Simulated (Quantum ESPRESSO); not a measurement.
# Near-edge structure at the B K edge of BRh (P6_3/mmc), part 3 of 5

What does one-electron theory with a core hole give for the B K edge of BRh (P6_3/mmc)?

Quantum ESPRESSO 7.5; X-ray absorption near-edge structure, plane-wave PAW PBEsol, one-electron final states by a Lanczos continued fraction.

So far. Step 2 (Ground state of the crystal): The mesh shows no gap, so the system is treated as a metal and the core electron is put at the Fermi level (neutral cell). Step 3 (Spectrum without a core hole, B atom 3): Main maxima below 24 eV (height): 1.1 eV (0.89), 2.5 eV (1.06), 5.6 eV (1.40), 9.5 eV (1.13), 11.8 eV (2.05) and 12.4 eV (2.06). A K edge sees empty p states on the absorber.

## (8) Spectrum with XCH, B atom 3

The Lanczos recursion gives the spectrum without computing empty bands; each polarisation needs a run of its own on the full k mesh. xe0 is set between filled and empty states, and states below it are cut, here at the Fermi level, which holds the excited electron. The file of filecore holds the core orbital, taken from the hole-free data set.

xspectra.in reads:

```
&input_xspectra
   calculation='xanes_dipole', edge='K'
   prefix='x', outdir='tmp', xiabs=2, xe0=19.8558
   xonly_plot=.false., x_save_file='xanes.sav'
   xniter=3000, xcheck_conv=20, xerror=0.005
   xcoordcrys=.false., xepsilon(1)=1, xepsilon(2)=0, xepsilon(3)=0
/
&plot
   xnepoint=413, xemin=-10, xemax=45, terminator=.true., cut_occ_states=.true.
   xgamma=0.4
/
&pseudos
   filecore='../B.wfc'
/
&cut_occ
   cut_desmooth=0.1, cut_stepl=0.05, cut_stepu=0.05, cut_ierror=1e-5
/
6 6 6 0 0 0
```

xspectra_1.in, as its differences from xspectra.in of step 8:

```diff
@@ -5,3 +5,3 @@
    xniter=3000, xcheck_conv=20, xerror=0.005
-   xcoordcrys=.false., xepsilon(1)=1, xepsilon(2)=0, xepsilon(3)=0
+   xcoordcrys=.false., xepsilon(1)=0, xepsilon(2)=0, xepsilon(3)=1
 /
```

Started as:

```bash
> OMP_NUM_THREADS=1 mpirun --oversubscribe --bind-to none -np 4 xspectra.x -nk 4 -in xspectra.in > xspectra.out
```

What it wrote:

```text
     [... banner and references ...]
Reading input_file

     calculation: xanes_dipole

     xepsilon  [cartesian coordinates]:   1.000000   0.000000   0.000000

     xonly_plot: FALSE
        => complete calculation: Lanczos + spectrum plot

     filecore (core-wavefunction file): ../B.wfc

     main plot parameters:
        cut_occ_states: TRUE
        gamma_mode:  constant
        -> using xgamma [eV]:  0.40
        xemin [eV]: -10.00
        xemax [eV]:  45.00
        xnepoint:  413
        xe0 [eV]:  19.855800 (energy zero read in input file)

     WARNING: variable ef_r is obsolete

                      Reading SCF save directory: x.save

     tmp/x.save/

     Exchange-correlation= PBESOL
                           (   1   4  10   8   0   0   0)

     G-vector sticks info

     negative rho (up, down):  5.729E-04 0.000E+00

                           Getting the Fermi energy

     From SCF save directory:
        ehomo [eV]:   20.2179 (highest occupied level)
        elumo [eV]:   20.2226 (lowest occupied level)
        ef    [eV]:   20.2179

     -> ef (in eV) will be written in x_save_file

                           Energy zero of the spectrum

     -> ef will NOT be used as energy zero of the spectrum
       (because xe0 read in input file)

     G-vector sticks info

     bravais-lattice index     =            0
     lattice parameter (alat)  =      10.0314  a.u.
     unit-cell volume          =     818.9459 (a.u.)^3
     number of atoms/cell      =           12
     number of atomic types    =            3
     number of electrons       =       121.00
     number of Kohn-Sham states=           75
     kinetic-energy cutoff     =      56.0000  Ry
     charge density cutoff     =     400.0000  Ry
     Exchange-correlation= PBESOL
                           (   1   4  10   8   0   0   0)

     celldm(1)=  10.031445  celldm(2)=   0.000000  celldm(3)=   0.000000
     celldm(4)=   0.000000  celldm(5)=   0.000000  celldm(6)=   0.000000

     crystal axes: (cart. coord. in units of alat)
               a(1) = (   0.636173   0.000000   0.771546 )
               a(2) = (  -0.318087   0.550942   0.771546 )
               a(3) = (  -0.318087  -0.550942   0.771546 )

     reciprocal axes: (cart. coord. in units 2 pi/alat)
               b(1) = (  1.047932 -0.000000  0.432033 )
               b(2) = ( -0.523966  0.907536  0.432033 )
               b(3) = ( -0.523966 -0.907536  0.432033 )

     PseudoPot. #1 for Rh:     Pseudo is Projector augmented-wave + core cor, Zval = 17.0

     ../pp/B.pbesol-n-kjpaw-1sch.UPF
     Pseudo is Projector augmented-wave + core cor, Zval =  4.0
     Shape of augmentation charge: PSQ
     Using radial grid of 1059 points,  4 beta functions with:
                l(1) =   0
                l(2) =   0
                l(3) =   1
                l(4) =   1
     Q(r) pseudized with 0 coefficients

     ../pp/B.pbesol-n-kjpaw.UPF
     Pseudo is Projector augmented-wave + core cor, Zval =  3.0
     Shape of augmentation charge: PSQ
     Using radial grid of 1059 points,  4 beta functions with:
                l(1) =   0
                l(2) =   0
                l(3) =   1
                l(4) =   1
     Q(r) pseudized with 0 coefficients

     atomic species   valence    mass     pseudopotential
     Rh               17.00     1.00000     Rh( 1.00)
     B0                4.00     1.00000     B ( 1.00)
     B                 3.00     1.00000     B ( 1.00)

      6 Sym. Ops., with inversion, found

   Cartesian axes

     site n.     atom                  positions (alat units)
         1        Rh     tau(   1) = (  -0.3180867  -0.1836474   0.9644327  )
         2        Rh     tau(   2) = (   0.0000000   0.3672949   0.9644327  )
         3        Rh     tau(   3) = (   0.3180867  -0.1836474   0.9644327  )
         4        Rh     tau(   4) = (  -0.0000000  -0.3672949   1.3502058  )
         5        Rh     tau(   5) = (   0.3180867   0.1836474   1.3502058  )
         6        Rh     tau(   6) = (  -0.3180867   0.1836474   1.3502058  )
[...]
9        B      tau(   9) = (  -0.0000000  -0.0000000   1.9288654  )
        10        B      tau(  10) = (   0.0000000   0.0000000   0.0000000  )
        11        B      tau(  11) = (  -0.0000000  -0.0000000   0.7715461  )
        12        B      tau(  12) = (   0.0000000   0.0000000   1.5430923  )

     number of k points=   216  Marzari-Vanderbilt smearing, width (Ry)=  0.0150

     Number of k-points >= 100: set verbosity='high' to print them.

     Dense  grid:   110491 G-vectors     FFT dimensions: (  72,  72,  72)

     Smooth grid:    46363 G-vectors     FFT dimensions: (  48,  48,  48)

     The potential is recalculated from file :
     tmp/x.save/charge-density

     negative rho (up, down):  5.729E-04 0.000E+00
     Starting wfcs are   84 atomic wfcs
     Checking if some PAW data can be deallocated...

               Reading core wavefunction file for the absorbing atom

     ../B.wfc successfully read

                              Attributing the PAW radii
                     for the absorbing atom [units: Bohr radius]

        PAW proj 1: r_paw(l= 0)= 1.80  (1.5*r_cut)
        PAW proj 2: r_paw(l= 0)= 1.80  (1.5*r_cut)
        PAW proj 3: r_paw(l= 1)= 2.10  (1.5*r_cut)
        PAW proj 4: r_paw(l= 1)= 2.10  (1.5*r_cut)

        NB: The calculation will not necessary use all these r_paw values.
            - For a edge in the electric-dipole approximation,
              only the r_paw(l=1) values are used.
            - For a K edge in the electric-quadrupole approximation,
              only the r_paw(l=2) values are used.

            - For a L2 or L3 edge in the electric-quadrupole approximation,

              all projectors (s, p and d) are used.

                          Starting XANES calculation
                     in the electric dipole approximation

     Method of calculation based on the Lanczos recursion algorithm
        - STEP 1: Construction of a kpoint-dependent Lanczos basis,
          in which the Hamiltonian is tridiagonal (each 'iter'
          corresponds to the calculation of one more Lanczos vector)
        - STEP 2: Calculation of the cross-section as a continued fraction
          averaged over the k-points.

     ... Begin STEP 1 ...

        Radial transition matrix element(s) used in the calculation of the
        initial vector of the Lanczos basis (|tilde{phi}_abs> normalized)
        | For PAW proj. (l=1) #1: radial matrix element =   0.295362139
        | For PAW proj. (l=1) #2: radial matrix element =   0.369039312

NB: the    54 k-point are not all listed below because npool=  4
        |-------------------------------------------------------------
        ! k-point #     1:  ( 0.0000,  0.0000,  0.0000),  0.0093,   1
        |-------------------------------------------------------------
 okvan= T
        |   Norm of the initial Lanczos vector: 0.20673143E+00
        |   Estimated error at iter     20:   1.00579577
        |   Estimated error at iter     40:   0.65789020
        |   Estimated error at iter     60:   0.60255965
        |   Estimated error at iter     80:   0.38201720
        |   Estimated error at iter    100:   0.09889324
[...]
!   => CONVERGED at iter    180 with error=  0.00038785
        |-------------------------------------------------------------
        ! k-point #     2:  (-0.0873, -0.1513,  0.0720),  0.0093,   1
        |-------------------------------------------------------------
 okvan= T
        |   Norm of the initial Lanczos vector: 0.20673408E+00
[...]
!   => CONVERGED at iter    480 with error=  0.00264040
        |-------------------------------------------------------------
     [... 51 further k-points ...]
        ! k-point #    54:  (-0.4366, -0.4538,  0.5760),  0.0093,   1
        |-------------------------------------------------------------
 okvan= T
        |   Norm of the initial Lanczos vector: 0.20673645E+00
[...]
|   Estimated error at iter    400:   0.01332509
        |   Estimated error at iter    420:   0.01358378
        |   Estimated error at iter    440:   0.01452388
        !   => CONVERGED at iter    460 with error=  0.00440966

     Results of STEP 1 successfully written in x_save_file
     x_save_file name:
     ->  xanes.sav
     x_save_file version:  2

     ... End STEP 1 ...

     ... Begin STEP 2 ...

     The spectrum is calculated using the following parameters:
        xe0 [eV]:   19.8558
        the occupied states are elimintate from the spectrum
        xemin [eV]: -10.00
        xemax [eV]:  45.00
        xnepoint:  413
        constant broadening parameter [eV]:    0.400
        Core level energy [eV]:  -188.0
         (from electron binding energy of neutral atoms in X-ray data booklet)

     Cross-section successfully written in xanes.dat

     ... End STEP 2 ...

                                END JOB XSpectra
```

The job ended after 3.6 min (4 MPI ranks of Intel Xeon 6975P-C (Granite Rapids), shared host; peak memory 0.2 GiB; 14 min of CPU time).

The B K spectrum, B atom 3, excited-electron core hole (neutral cell) (energy from the energy zero of the input (xe0, at the border of filled and empty states); intensity scaled to a mean of 1 over the first 20 eV; the points at xe0, where the cut of filled states can leave a spike, are interpolated; polarised curves are means over the symmetry-equivalent atoms):

| E (eV) | isotropic | ε ⊥ c | ε ∥ c |
| --- | --- | --- | --- |
| -2.0 | 0.10 | 0.09 | 0.13 |
| -1.5 | 0.14 | 0.12 | 0.19 |
| -1.0 | 0.23 | 0.18 | 0.31 |
| -0.5 | 0.44 | 0.33 | 0.66 |
| 0.0 | 1.16 | 0.80 | 1.89 |
| 0.5 | 1.75 | 1.32 | 2.60 |
| 1.0 | 1.58 | 1.60 | 1.53 |
| 1.5 | 1.50 | 1.67 | 1.17 |
| 2.0 | 1.69 | 1.97 | 1.13 |
| 2.5 | 1.56 | 1.82 | 1.03 |
| 3.0 | 1.37 | 1.60 | 0.90 |
| 3.5 | 1.27 | 1.50 | 0.81 |
| 4.0 | 1.39 | 1.53 | 1.11 |
| 4.5 | 1.60 | 1.44 | 1.91 |
| 5.0 | 1.71 | 1.33 | 2.47 |
| 5.5 | 1.64 | 1.20 | 2.51 |
| 6.0 | 1.40 | 1.09 | 2.00 |
| 6.5 | 1.25 | 0.95 | 1.85 |
| 7.0 | 1.00 | 0.52 | 1.96 |
| 7.5 | 0.82 | 0.36 | 1.75 |
| 8.0 | 0.71 | 0.37 | 1.40 |
| 8.5 | 0.85 | 0.50 | 1.56 |
| 9.0 | 1.15 | 0.77 | 1.90 |
| 9.5 | 1.44 | 1.34 | 1.65 |
| 10.0 | 1.40 | 1.57 | 1.06 |
| 10.5 | 1.23 | 1.28 | 1.14 |
| 11.0 | 1.28 | 1.27 | 1.31 |
| 11.5 | 1.29 | 1.47 | 0.93 |
| 12.0 | 1.04 | 1.34 | 0.44 |
| 12.5 | 0.70 | 0.92 | 0.26 |
| 13.0 | 0.51 | 0.67 | 0.19 |
| 13.5 | 0.38 | 0.50 | 0.15 |
| 14.0 | 0.41 | 0.55 | 0.13 |
| 14.5 | 0.46 | 0.63 | 0.12 |
| 15.0 | 0.53 | 0.73 | 0.13 |
| 15.5 | 0.58 | 0.79 | 0.16 |
| 16.0 | 0.56 | 0.73 | 0.23 |
| 16.5 | 0.52 | 0.65 | 0.26 |
| 17.0 | 0.46 | 0.55 | 0.29 |
| 17.5 | 0.40 | 0.44 | 0.33 |
| 18.0 | 0.36 | 0.37 | 0.34 |
| 18.5 | 0.37 | 0.35 | 0.40 |
| 19.0 | 0.40 | 0.37 | 0.46 |
| 19.5 | 0.48 | 0.43 | 0.58 |
| 20.0 | 0.52 | 0.50 | 0.57 |
| 20.5 | 0.46 | 0.47 | 0.44 |
| 21.0 | 0.49 | 0.52 | 0.44 |
| 21.5 | 0.56 | 0.60 | 0.48 |
| 22.0 | 0.57 | 0.59 | 0.54 |
| 22.5 | 0.54 | 0.52 | 0.59 |
| 23.0 | 0.55 | 0.55 | 0.54 |
| 23.5 | 0.56 | 0.55 | 0.59 |
| 24.0 | 0.56 | 0.55 | 0.59 |
| 24.5 | 0.63 | 0.64 | 0.62 |
| 25.0 | 0.65 | 0.59 | 0.76 |
| 25.5 | 0.64 | 0.57 | 0.80 |
| 26.0 | 0.59 | 0.56 | 0.63 |
| 26.5 | 0.59 | 0.63 | 0.50 |
| 27.0 | 0.64 | 0.72 | 0.46 |
| 27.5 | 0.63 | 0.71 | 0.49 |
| 28.0 | 0.62 | 0.71 | 0.44 |
| 28.5 | 0.62 | 0.68 | 0.49 |
| 29.0 | 0.62 | 0.62 | 0.60 |
| 29.5 | 0.63 | 0.61 | 0.66 |
| 30.0 | 0.65 | 0.62 | 0.73 |
| 30.5 | 0.65 | 0.57 | 0.82 |
| 31.0 | 0.61 | 0.50 | 0.83 |
| 31.5 | 0.54 | 0.48 | 0.66 |
| 32.0 | 0.57 | 0.55 | 0.60 |

Main maxima below 24 eV (height): 0.5 eV (1.75), 2.0 eV (1.69), 5.0 eV (1.71), 9.8 eV (1.47), 11.2 eV (1.34) and 15.5 eV (0.58). 

The total-energy difference is 193.50 eV. One term is added: -5.59 eV, since the hole is spin-paired here and a spin-polarised one costs that much less in the free atom (computed apart). The photon energy is then 187.91 eV. The functional leaves an error in such absolute values: in the free atom PBEsol prices this hole 1.2 eV below PBE (computed apart), and PBE is itself good to a few eV.

## (9) Another broadening

The final state's lifetime shortens with energy, so measured features broaden above the edge; the saved Lanczos coefficients are redrawn with a width that grows.

xspectra_plot.in reads:

```
&input_xspectra
   calculation='xanes_dipole', edge='K'
   prefix='x', outdir='tmp', xiabs=2, xe0=19.8558
   xonly_plot=.true., x_save_file='xanes.sav'
   xniter=3000, xcheck_conv=20, xerror=0.005
   xcoordcrys=.false., xepsilon(1)=1, xepsilon(2)=0, xepsilon(3)=0
/
&plot
   xnepoint=413, xemin=-10, xemax=45, terminator=.true., cut_occ_states=.true.
   gamma_mode='variable', gamma_energy(1)=4, gamma_energy(2)=25, gamma_value(1)=0.3, gamma_value(2)=2.5
/
&pseudos
   filecore='../B.wfc'
/
&cut_occ
   cut_desmooth=0.1, cut_stepl=0.05, cut_stepu=0.05, cut_ierror=1e-5
/
6 6 6 0 0 0
```

Started as:

```bash
> OMP_NUM_THREADS=1 xspectra.x -in xspectra_plot.in > xspectra_plot.out
```

What it wrote:

```text
     [... banner and references ...]
Reading input_file
     -------------------------------------------------------------------------

     calculation: xanes_dipole

     xonly_plot: TRUE
        => only the spectrum plot

     main plot parameters:
        cut_occ_states: TRUE
        gamma_mode:  variable
        -> first, constant up to point ( 4.00, 0.30) [eV]
        -> then, linear up to point (25.00, 2.50) [eV]
        -> finally, constant up to xemax
        xemin [eV]: -10.00
        xemax [eV]:  45.00
        xnepoint:  413
[...]
xemin [eV]: -10.00
        xemax [eV]:  45.00
        xnepoint:  413
        energy-dependent broadening parameter:
         -> first, constant up to point ( 4.00, 0.30) [eV]
         -> then, linear up to point (25.00, 2.50) [eV]
         -> finally, constant up to xemax
        Core level energy [eV]:  -188.0
         (from electron binding energy of neutral atoms in X-ray data booklet)

     Cross-section successfully written in xanes.dat

     -------------------------------------------------------------------------
                                END JOB XSpectra
     -------------------------------------------------------------------------
[key lines of the parts left out:]
Fermi level [eV]:  20.2179
```

It took 5.5 s on 1 MPI rank; peak memory 0.05 GiB.

With a Lorentzian half width 0.3 eV up to 4 eV, rising linearly to 2.5 eV at 25 eV, the maxima are 0.4 eV (1.91), 1.9 eV (1.77), 4.8 eV (1.69) and 9.8 eV (1.21).

## (10) Spectrum with XCH, other settings, B atom 3

Another set-up is tried: xgamma from sound to 0.05.

Edit xspectra.in of step 8 so:

```diff
@@ -8,4 +8,4 @@
 &plot
-   xnepoint=413, xemin=-10, xemax=45, terminator=.true., cut_occ_states=.true.
-   xgamma=0.4
+   xnepoint=441, xemin=-10, xemax=45, terminator=.true., cut_occ_states=.true.
+   xgamma=0.05
 /
@@ -17,2 +17,2 @@
 /
-6 6 6 0 0 0
+3 3 3 0 0 0
```

Started as:

```bash
> OMP_NUM_THREADS=1 mpirun --oversubscribe --bind-to none -np 4 xspectra.x -nk 4 -in xspectra.in > xspectra.out
```

What it wrote:

```text
     [... banner and references ...]
Reading input_file

     calculation: xanes_dipole

     xepsilon  [cartesian coordinates]:   1.000000   0.000000   0.000000

     xonly_plot: FALSE
        => complete calculation: Lanczos + spectrum plot

     filecore (core-wavefunction file): ../B.wfc

     main plot parameters:
        cut_occ_states: TRUE
        gamma_mode:  constant
        -> using xgamma [eV]:  0.05
        xemin [eV]: -10.00
        xemax [eV]:  45.00
        xnepoint:  441
        xe0 [eV]:  19.855800 (energy zero read in input file)

[...]
Results of STEP 1 successfully written in x_save_file
     x_save_file name:
     ->  xanes.sav
     x_save_file version:  2

     ... End STEP 1 ...

     ... Begin STEP 2 ...

     The spectrum is calculated using the following parameters:
        xe0 [eV]:   19.8558
        the occupied states are elimintate from the spectrum
        xemin [eV]: -10.00
        xemax [eV]:  45.00
        xnepoint:  441
        constant broadening parameter [eV]:    0.050
        Core level energy [eV]:  -188.0
         (from electron binding energy of neutral atoms in X-ray data booklet)

     Cross-section successfully written in xanes.dat

     ... End STEP 2 ...

                                END JOB XSpectra
```

Wall time 60 s (4 MPI ranks); peak memory 0.19 GiB; 3.9 min of CPU time.

The run finished. A setting was moved off its sound value on purpose, so it serves as a test and not as the result.

The fault put into the input: the broadening is far too small for the k mesh.

The scaled spectrum changes by 54 % r.m.s. Another feature, at 4.8 eV (4.83), becomes the highest below 16 eV; the one at 0.5 eV (1.75) is now at 0.5 eV (3.85).

| E (eV) | first run | this run |
| --- | --- | --- |
| -2.0 | 0.10 | 0.01 |
| -0.5 | 0.44 | 0.07 |
| 1.0 | 1.58 | 0.39 |
| 2.5 | 1.56 | 2.01 |
| 4.0 | 1.39 | 1.06 |
| 5.5 | 1.64 | 2.03 |
| 7.0 | 1.00 | 1.63 |
| 8.5 | 0.85 | 0.22 |
| 10.0 | 1.40 | 0.96 |
| 11.5 | 1.29 | 1.26 |
| 13.0 | 0.51 | 1.10 |
| 14.5 | 0.46 | 0.69 |
| 16.0 | 0.56 | 0.64 |
| 17.5 | 0.40 | 0.22 |
| 19.0 | 0.40 | 0.06 |
| 20.5 | 0.46 | 0.22 |
| 22.0 | 0.57 | 0.33 |
| 23.5 | 0.56 | 0.15 |
| 25.0 | 0.65 | 0.51 |
| 26.5 | 0.59 | 0.88 |
| 28.0 | 0.62 | 0.53 |
| 29.5 | 0.63 | 0.23 |
| 31.0 | 0.61 | 0.78 |

[end of part 3 of 5]

[Banner, clock and machine lines of the logs are left out without a mark of their own.]

[Logs are printed without paths, hosts, clocks, repeated set-up lines and the standing remarks that a program may print on its own settings, such as how far it seeks lower states.]

[Hosts, paths, dates, database ids (printed as entryN), source tags and the programs' standing remarks are cut or masked in the printed files.]

[Lists of maxima count a maximum above −3 eV only where it reaches 4 % of the highest in the window and stands out from its surroundings by 2 % of it (1.5 % where it reaches 55 %); shoulders and weaker maxima are passed over, and of the rest the first, up to two pre-edge ones and the few strongest are named.]
